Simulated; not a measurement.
## EuSi2Rh2: parallel and opposed starts: cost of one run

PBE with U = 6 eV on Eu f; plane-wave spin-polarised DFT, collinear, PAW, self-consistent single point; PAW set soft_1. The cell holds 10 atoms.

This order needs a doubled cell of 10 atoms.

File input.yaml:

```yaml
crystal:
  lattice:
    - [-4.0974873714, 4.0974873714, 10.2374360504]
    - [0.0, 0.0, 10.2374360504]
    - [0.0, 4.0974873714, 0.0]
  atoms:
    - { symbol: Eu, position: [0.0, 0.0, 0.0], spin: 7.0 }
    - { symbol: Eu, position: [0.5, 0.0, 0.0], spin: -7.0 }
    - { symbol: Si, position: [0.0, 0.62977701, 0.0] }
    - { symbol: Si, position: [0.5, 0.62977701, 0.0] }
    - { symbol: Si, position: [0.0, 0.37022299, 0.0] }
    - { symbol: Si, position: [0.5, 0.37022299, 0.0] }
    - { symbol: Rh, position: [0.0, 0.25, 0.5] }
    - { symbol: Rh, position: [0.5, 0.25, 0.5] }
    - { symbol: Rh, position: [0.5, 0.75, 0.5] }
    - { symbol: Rh, position: [0.0, 0.75, 0.5] }
magnetization:
  spin_polarized: true
kpoints:
  mp_grid: { grid: [5, 10, 10] }
hamiltonian:
  xc: pbe
  hubbard:
    sites: [{ species: Eu, l: f, u_eff: 6.0 }]
    projectors: ortho-atomic
  pseudopotentials: { kind: paw, paw: { folder: soft_1 } }
scf:
  occupations: { method: fermi_dirac, width: 0.05 }
  lower_state_search: "off"
checkpoint:
  write: ground.run
  compress: false
  write_wavefunctions: false
  write_every: 100000
```

Launch:

```bash
dft run input.yaml --threads 4 --pin off --max-ram 8192MiB --backend cpu --events-out ev --progress --plain --runs-dir out
```

The cutoff in use is 420 eV. For reference, a run of the same kind (5 atoms, 102 k-points, 40 bands, 1,677 plane waves and two spins; 18 SCF cycles) took 23 s and 0.85 GiB on the same hardware.

What time and memory should one allow on 4 threads of Arm Neoverse V1, shared host?

A cutoff of 420 eV is a sphere of radius 10.5 Å⁻¹, so a cell of 172 Å³ holds about V·G³/6π² = 3,359 plane waves. Symmetry cuts the 5×10×10 mesh from 500 to 63 points. The run has 63 k-points, 80 bands, 3,347 plane waves and two spins. Taking the work of a cycle as k-points × spins × bands × plane waves, that is 2.5 times the reference, or 57 s at the reference's 18 cycles. The run needed 16 SCF cycles, which makes it about 50 s. One copy of the wavefunctions takes 0.5 GiB at 16 bytes a coefficient, against 0.2 GiB in the reference; grids, projectors and work arrays come on top. Measured: about 35 s, with a peak of 1.6 GiB. The run was quicker than this simple count says.

[Logs and program files are shortened in this print: banners, set-up blocks, solver, clock and traceback lines can be left out without a mark of their own.]

[Logs are printed without paths, hosts, clocks, repeated set-up lines and the standing remarks that a program may print on its own settings, such as how far it seeks lower states.]

[Hosts, paths, dates, database ids (printed as entryN), source tags and the programs' standing remarks are cut or masked in the printed files.]

[Where a cell is said to come from a database of computed structures, the database is the Materials Project.]
